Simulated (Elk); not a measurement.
**Magnetic state of KTiS2 from several starts**

Does KTiS2 prefer parallel or opposed moments, or none?

Program: Elk 11.2.3 (patched build). Level of theory: PBE; all-electron APW+lo, Dirac cores, scalar-relativistic bands. Results are calculated unless marked as measured.

### 1. The starting structure

It takes space group R3m (No. 160, trigonal). Conventional cell: a = 3.650 Å, b = 3.650 Å, c = 22.115 Å, α = 90.00°, β = 90.00°, γ = 120.00°. K has 6 S at 3.10 to 3.15 Å nearest. Nearest to Ti lie 6 S at 2.51 to 2.52 Å. S has 3 Ti at 2.51 Å and 3 K at 3.10 Å nearest. Nearest to S lie 3 Ti at 2.52 Å and 3 K at 3.15 Å. Farther neighbours and most contacts between anions are not listed.

The cell comes from a database of computed structures and need not be the stable phase.

### 2. Order 1, typed as ferro +

Parallel moments need no larger cell; this start tests for a ferromagnetic state only.

The last three numbers of an atom's line are a seed field in its sphere. It points against the wanted moment and shrinks by the factor reducebf each loop.

Input file elk.in:

```
tasks
  0

xctype
  20

rgkmax
  7.0

nempty
  12

swidth
  0.005

reducebf
  0.6

epsengy
  1e-05

maxscl
  100

lmaxi
  2

nrmtscf
  0.5

spinpol
  .true.

sppath
  './'

avec
  3.44881106782 1.99117199832 13.93064281268
  -3.44881106782 1.99117199832 13.93064281268
  0.00000000000 -3.98234399683 13.93064281268

atoms
  3
  'K.in'
  1
  0.8183310000 0.8183310000 0.8183310000   0.000000 0.000000 0.000000
  'Ti.in'
  1
  0.9868010000 0.9868010000 0.9868010000   0.000000 0.000000 -0.150000
  'S.in'
  2
  0.3821880000 0.3821880000 0.3821880000   0.000000 0.000000 0.000000
  0.5906790000 0.5906790000 0.5906790000   0.000000 0.000000 0.000000

ngridk
  6 6 6
```

On the command line:

```console
> OMP_NUM_THREADS=2 elk
```

Numbers of over 12 decimals in the logs are rounded to 6 here.

The program printed:

```text
┌─────────────────────────┐
│ Elk code version 11.2.3 │
└─────────────────────────┘

All units are atomic (Hartree, Bohr, etc.)

┌─────────────────────────────────────────────────┐
│ Ground-state run starting from atomic densities │
└─────────────────────────────────────────────────┘

Lattice vectors :
   3.448811068       1.991171998       13.93064281
  -3.448811068       1.991171998       13.93064281
   0.000000000      -3.982343997       13.93064281

Reciprocal lattice vectors :
  0.9109204859      0.5259201877      0.1503444694
 -0.9109204859      0.5259201877      0.1503444694
  0.1286491319E-16  -1.051840375      0.1503444694

Unit cell volume      :    573.9850581
Brillouin zone volume :   0.4321544785

Muffin-tin inner radius fraction :   0.1000000000E-01

Nuclei treated as point charges

Species : 1 (K)
 parameters loaded from : K.in
 name : potassium
 nuclear charge    :   -19.00000000
 electronic charge :    19.00000000
 atomic mass :    71271.84090
 muffin-tin radius :    2.400000000
 number of radial points in muffin-tin :    249
 inner part over the whole radius :   0.9584816002E-02
 number on inner part of muffin-tin    :    171
 approximate nuclear radius :   0.6514746337E-04
 number of mesh points to nuclear radius :     73
 atomic positions (lattice), magnetic fields (Cartesian) :
  1 :   0.00000000  0.00000000  0.00000000    0.00000000  0.00000000  0.00000000

Species : 2 (Ti)
 parameters loaded from : Ti.in
 name : titanium
 nuclear charge    :   -22.00000000
 electronic charge :    22.00000000
 atomic mass :    87256.20317
 muffin-tin radius :    2.400000000
 number of radial points in muffin-tin :    249
 inner part over the whole radius :   0.9944359146E-02
 number on inner part of muffin-tin    :    172
 approximate nuclear radius :   0.6805665174E-04
 number of mesh points to nuclear radius :     74
 atomic positions (lattice), magnetic fields (Cartesian) :
  1 :   0.16847000  0.16847000  0.16847000    0.00000000  0.00000000 -0.15000000

Species : 3 (S)
 parameters loaded from : S.in
 name : sulphur
 nuclear charge    :   -16.00000000
 electronic charge :    16.00000000
 atomic mass :    58450.91931
 muffin-tin radius :    2.200000000
 number of radial points in muffin-tin :    197
 inner part over the whole radius :   0.9856516147E-02
 number on inner part of muffin-tin    :    135
 approximate nuclear radius :   0.6195814986E-04
 number of mesh points to nuclear radius :     56
 atomic positions (lattice), magnetic fields (Cartesian) :
  1 :   0.56385700  0.56385700  0.56385700    0.00000000  0.00000000  0.00000000
  2 :   0.77234800  0.77234800  0.77234800    0.00000000  0.00000000  0.00000000

Total number of atoms per unit cell :    4
Total muffin-tin volume :    205.0161478
 ratio of muffin-tin to unit cell volume :   0.3571802870

Spin treatment :
 spin-polarised
 global magnetic field (Cartesian) :    0.000000000       0.000000000       0.000000000
 collinear magnetisation in z-direction

Number of Bravais lattice symmetries :   12
Number of crystal symmetries         :    6
Crystal has no inversion symmetry
Complex Hermitian eigensolver will be used

k-point grid :      6     6     6
k-point offset :    0.000000000       0.000000000       0.000000000
k-point set is reduced with full crystal symmetry group
Total number of k-points :       56

Muffin-tin radius times maximum |G+k| :    7.000000000
 using average radius
Maximum |G+k| for APW functions       :    3.043478261
Maximum (1/2)|G+k|²                   :    4.631379962
Maximum |G| for potential and density :    12.00000000
Constant for pseudocharge density :    7
 order of it for each species :   14  14  14
 order of it for pair densities of each species (exact exchange by exxq0 0: 14) :   11  11   8
Radial integration step length :    1

G-vector grid sizes :     56    56    56
Number of G-vectors :    16757

Maximum angular momentum used for
 APW functions            :    8
 outer part of muffin-tin :    6
 inner part of muffin-tin :    2

Total nuclear charge    :   -73.00000000
Total core charge       :    40.00000000
Total valence charge    :    33.00000000
Total excess charge     :    0.000000000
Total electronic charge :    73.00000000

Effective Wigner radius, rₛ :    1.233567842

Number of empty states         :     48
Total number of valence states :    130
Total number of core states    :     40

Third-order local-orbitals added for an l without core states : T
Total number of local-orbitals :     36

Exchange-correlation functional :     20     0     0
 Perdew-Burke-Ernzerhof, Phys. Rev. Lett. 77, 3865 (1996)
 gradient requirement :    1
 generalised gradient approximation (GGA)

Smearing type :    3
 Fermi-Dirac
Smearing width :   0.5000000000E-02
Effective electronic temperature (K) :    1578.875124

Mixing type :    3
 Broyden mixing, J. Phys. A: Math. Gen. 17, L317 (1984)

Kohn-Sham potential initialised from atomic data

┌──────────────────────────────┐
│ Self-consistent loop started │
└──────────────────────────────┘

┌─────────────────┐
│ Loop number : 1 │
└─────────────────┘

Energies :
 Fermi                       :     0.109148
 sum of occupied eigenvalues :     -1300.7967739569
 electron kinetic            :      2269.0852712871
 core electron kinetic       :      2140.3761299030
 Coulomb                     :     -4397.4325383817
 Coulomb potential           :     -3400.4586900313
 nuclear-nuclear             :     -345.96749150070
 electron-nuclear            :     -4711.3410610060
 Hartree                     :      659.87601412497
 Madelung                    :     -2697.2031933661
 xc potential                :     -169.39447797498
 xc effective B-field        :    -0.15606759706506E-01
 external B-field            :      0.000000
 exchange                    :     -123.98066389516
 correlation                 :     -2.975639
 electron entropic           :    -0.38478521361046E-02
 total energy                :     -2255.3074176210
 (external B-field energy excluded from total)

Density of states at Fermi energy :    45.61326561
 (states/Hartree/unit cell)

Estimated indirect band gap :   0.2564290820E-02
 from k-point 42 to k-point 1
Estimated direct band gap   :   0.5548916400E-02
 at k-point 42

Charges :
 core                        :    40.00000000
 valence                     :    33.00000000
 interstitial                :    5.896191168
 muffin-tins (core leakage)
  species : 1 (K)
   atom 1                    :    17.56542864     ( -0.4616359565E-04)
  species : 2 (Ti)
   atom 1                    :    19.91953736     ( -0.4719391049E-04)
  species : 3 (S)
   atom 1                    :    14.81677016     ( -0.4313990154E-04)
   atom 2                    :    14.80207266     ( -0.4321783620E-04)
 total in muffin-tins        :    67.10380883
 total calculated charge     :    72.99934271
 total charge                :    73.00000000
 error                       :   0.6572907765E-03

Moments :
 interstitial                :   0.1882013978
 muffin-tins
  species : 1 (K)
   atom 1                    :   0.2140900556E-02
  species : 2 (Ti)
   atom 1                    :   0.7949250828
  species : 3 (S)
   atom 1                    :  -0.2049193897E-01
   atom 2                    :  -0.2381293795E-01
 total in muffin-tins        :   0.7527611065
 total moment                :   0.9409625043

┌─────────────────┐
│ Loop number : 2 │
└─────────────────┘

Energies :
 Fermi                       :     0.109465
 sum of occupied eigenvalues :     -1300.7443073477
 electron kinetic            :      2265.6324730061
 core electron kinetic       :      2138.2152214490
 Coulomb                     :     -4397.4584004601
 Coulomb potential           :     -3400.4112568992
 nuclear-nuclear             :     -345.96749150070
 electron-nuclear            :     -4711.4401476873
 Hartree                     :      659.94923872788
 Madelung                    :     -2697.2527720105
 xc potential                :     -165.94389690344
 xc effective B-field        :    -0.15746022995839E-01
 external B-field            :      0.000000
 exchange                    :     -123.98311817529
 correlation                 :     -2.975761
 electron entropic           :    -0.38542996228177E-02
 total energy                :     -2258.7886606529
 (external B-field energy excluded from total)

Density of states at Fermi energy :    45.63201900
 (states/Hartree/unit cell)

Estimated indirect band gap :   0.2601476310E-02
 from k-point 42 to k-point 1
Estimated direct band gap   :   0.5717960579E-02
 at k-point 42

Charges :
 core                        :    40.00000000
 valence                     :    33.00000000
 interstitial                :    5.896676126
 muffin-tins (core leakage)
  species : 1 (K)
   atom 1                    :    17.56639449     ( -0.4616360821E-04)
  species : 2 (Ti)
   atom 1                    :    19.93061855     ( -0.4719391147E-04)
  species : 3 (S)
   atom 1                    :    14.81050466     ( -0.4309188086E-04)
   atom 2                    :    14.79580618     ( -0.4317101711E-04)
 total in muffin-tins        :    67.10332387
 total calculated charge     :    72.99934272
 total charge                :    73.00000000
 error                       :   0.6572802784E-03

Moments :
 interstitial                :   0.1871625796
 muffin-tins
  species : 1 (K)
   atom 1                    :   0.2093125865E-02
  species : 2 (Ti)
   atom 1                    :   0.7992970978
  species : 3 (S)
   atom 1                    :  -0.2115921026E-01
   atom 2                    :  -0.2449898160E-01
 total in muffin-tins        :   0.7557320318
 total moment                :   0.9428946114

RMS change in Kohn-Sham potential (target) :    2.206617141     (  0.1000000000E-05)
Absolute change in total energy (target)   :    3.481243032     (  0.1000000000E-04)

[... loops 3 to 20 left out ...]

┌──────────────────┐
│ Loop number : 21 │
└──────────────────┘

Energies :
 Fermi                       :     0.213047
 sum of occupied eigenvalues :     -1293.2900077240
 electron kinetic            :      2270.1850063691
 core electron kinetic       :      2139.7434474060
 Coulomb                     :     -4397.7088674586
 Coulomb potential           :     -3399.1277448696
 nuclear-nuclear             :     -345.96749150070
 electron-nuclear            :     -4713.1786808207
 Hartree                     :      661.43730486274
 Madelung                    :     -2698.1449950238
 xc potential                :     -164.33957741464
 xc effective B-field        :    -0.76922034592724E-02
 external B-field            :      0.000000
 exchange                    :     -124.02265684566
 correlation                 :     -2.980498
 electron entropic           :    -0.51259710515207E-02
 total energy                :     -2254.5321415469
 (external B-field energy excluded from total)

Density of states at Fermi energy :    62.01641468
 (states/Hartree/unit cell)

Estimated indirect band gap :   0.5747614002E-03
 from k-point 49 to k-point 42
Estimated direct band gap   :   0.1041576924E-01
 at k-point 51

Charges :
 core                        :    40.00000000
 valence                     :    33.00000000
 interstitial                :    5.952616644
 muffin-tins (core leakage)
  species : 1 (K)
   atom 1                    :    17.63081379     ( -0.4616318307E-04)
  species : 2 (Ti)
   atom 1                    :    20.23855164     ( -0.4719392593E-04)
  species : 3 (S)
   atom 1                    :    14.59453594     ( -0.4231067947E-04)
   atom 2                    :    14.58348198     ( -0.4242681530E-04)
 total in muffin-tins        :    67.04738336
 total calculated charge     :    72.99937161
 total charge                :    73.00000000
 error                       :   0.6283851703E-03

Moments :
 interstitial                :   0.1366471733
 muffin-tins
  species : 1 (K)
   atom 1                    :   0.2347511035E-02
  species : 2 (Ti)
   atom 1                    :   0.5430609319
  species : 3 (S)
   atom 1                    :  -0.1080073009E-01
   atom 2                    :  -0.1310754170E-01
 total in muffin-tins        :   0.5215001712
 total moment                :   0.6581473444

RMS change in Kohn-Sham potential (target) :   0.2183463247E-06 (  0.1000000000E-05)
Absolute change in total energy (target)   :   0.7115364042E-05 (  0.1000000000E-04)

Convergence targets achieved

┌──────────────────┐
│ Loop number : 22 │
└──────────────────┘

Energies :
 Fermi                       :     0.213047
 sum of occupied eigenvalues :     -1293.2900189981
 electron kinetic            :      2270.1849943133
 core electron kinetic       :      2139.7434398367
 Coulomb                     :     -4397.7088700779
 Coulomb potential           :     -3399.1277445438
 nuclear-nuclear             :     -345.96749150070
 electron-nuclear            :     -4713.1786862157
 Hartree                     :      661.43730763844
 Madelung                    :     -2698.1449978060
 xc potential                :     -164.33957734115
 xc effective B-field        :    -0.76912969454046E-02
 external B-field            :      0.000000
 exchange                    :     -124.02265620210
 correlation                 :     -2.980498
 electron entropic           :    -0.51260661401009E-02
 total energy                :     -2254.5321557769
 (external B-field energy excluded from total)

Density of states at Fermi energy :    62.01774516
 (states/Hartree/unit cell)

Estimated indirect band gap :   0.5762131689E-03
 from k-point 49 to k-point 42
Estimated direct band gap   :   0.1041577648E-01
 at k-point 51

Charges :
 core                        :    40.00000000
 valence                     :    33.00000000
 interstitial                :    5.952617289
 muffin-tins (core leakage)
  species : 1 (K)
   atom 1                    :    17.63081373     ( -0.4616317651E-04)
  species : 2 (Ti)
   atom 1                    :    20.23855224     ( -0.4719392981E-04)
  species : 3 (S)
   atom 1                    :    14.59453530     ( -0.4231068522E-04)
   atom 2                    :    14.58348144     ( -0.4242681995E-04)
 total in muffin-tins        :    67.04738271
 total calculated charge     :    72.99937161
 total charge                :    73.00000000
 error                       :   0.6283858041E-03

Moments :
 interstitial                :   0.1366381401
 muffin-tins
  species : 1 (K)
   atom 1                    :   0.2347371794E-02
  species : 2 (Ti)
   atom 1                    :   0.5430288106
  species : 3 (S)
   atom 1                    :  -0.1079874196E-01
   atom 2                    :  -0.1310542459E-01
 total in muffin-tins        :   0.5214720159
 total moment                :   0.6581101560

┌──────────────────────────────┐
│ Self-consistent loop stopped │
└──────────────────────────────┘

Wrote STATE.OUT
```

The job ended after 2.9 min (2 threads of Arm Neoverse V2, shared host; peak memory 0.17 GiB; 5.7 min of CPU time).

Spin moment in the muffin-tin sphere by atom:

| atom | spin moment in the muffin-tin sphere (μB) |
| --- | --- |
| K1 | 0.002 |
| Ti2 | 0.543 |
| S3 | -0.011 |
| S4 | -0.013 |

Numbers from this step:

- density of states at the Fermi level: 2.279 states/eV/cell
- moment between the spheres: 0.1366 μB
- magnetization: 0.6581 μB
- final state: ferromagnetic

After 22 cycles the largest moment stands at 0.543 μB.

(Continued in part 2 of 2.)

[Logs and program files are shortened in this print: banners, set-up blocks, solver, clock and traceback lines can be left out without a mark of their own.]

[Logs are printed without paths, hosts, clocks, repeated set-up lines and the standing remarks that a program may print on its own settings, such as how far it seeks lower states.]

[Hosts, paths, dates, database ids (printed as entryN), source tags and the programs' standing remarks are cut or masked in the printed files.]

[Where a cell is said to come from a database of computed structures, the database is the Materials Project.]
